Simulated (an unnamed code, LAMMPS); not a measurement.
## 71TiO2-29Al2O3 (mol %) with crystalline order left by the classical run (122 atoms): a reference run and its variants

Density of this cell: 3.48 g/cm³. The cell holds 122 atoms: 24 Ti, 20 Al and 78 O. Cell: a = 11.191 Å, b = 11.191 Å, c = 11.191 Å, α = 90.0°, β = 90.0°, γ = 90.0°. 122 atoms (24 Ti, 20 Al, 78 O) placed at random at 3.34 g/cm³, melted at 4000 K for 10 ps at fixed volume with the Morse and Coulomb pair potential with partial charges (Pedone, Malavasi, Menziani, Cormack and Segre, J. Phys. Chem. B 110, 11780 (2006)). Quenched from 4000 K to 300 K at 6 K/ps and fixed volume, held 10 ps at zero pressure, then minimised at fixed cell.

Geometry: as built.

Reference run: Kohn-Sham DFT, PBE, PAW (set soft_2), plane waves (unnamed code), cutoff 420 eV, Γ point, fixed occupations.

```
r.m.s. force component                           : 0.6252 eV/Å
pressure                                         : 8.467 GPa
gap (highest filled to lowest empty level) : 2.459 eV
SCF cycles                                       : 12
time                                             : 34 s on 4 threads of Arm Neoverse V2, shared host
```

Q: Estimate how much each variant changes the results, and its time and memory.
- functional HSE06
- functional r2SCAN (500 eV)
- functional LDA
- functional PBEsol
- repeat of the reference

Each row is set against the plane-wave reference (Kohn-Sham DFT, PBE, PAW (set soft_2), plane waves; r.m.s. force component 0.625 eV/Å). Energies are set beside the reference only for runs with its functional, potentials and electron count. Times are for 4 threads of Arm Neoverse V2, shared host. The reference's time includes grids, which some other runs skip.

| run | Δ force, r.m.s. (meV/Å) | share of r.m.s. force (%) | Δ energy (meV/atom) | Δ pressure (GPa) | Δ gap (eV) | cycles | time | host memory (GiB) |
| --- | --- | --- | --- | --- | --- | --- | --- | --- |
| reference | - | - | - | - | - | 12 | 34 s | 2.1 |
| functional HSE06 | 138 | 22.0 | - | -6.18 | 1.62 | 26 | 11 min | 6.1 |
| functional r2SCAN (500 eV) | 65.7 | 10.5 | - | -4.71 | 0.353 | 12 | 77 s | 4.6 |
| functional LDA | 140 | 22.3 | - | -10.2 | -0.0681 | 13 | 33 s | 2.0 |
| functional PBEsol | 73.8 | 11.8 | - | -4.93 | -0.0176 | 13 | 34 s | 2.2 |
| repeat of the reference | 0 | 1.0e-4 | 0 | 0 | 0 | 12 | 33 s | 2.1 |

Among the changes of functional, dispersion, potentials or spin set against this reference, functional LDA moves the forces most, by 140 meV/Å r.m.s. (22 %). The gap changes by +1.62 eV with HSE06. 

[Logs are printed without paths, hosts, clocks, repeated set-up lines and the standing remarks that a program may print on its own settings, such as how far it seeks lower states.]

[Hosts, paths, dates, database ids (printed as entryN), source tags and the programs' standing remarks are cut or masked in the printed files.]
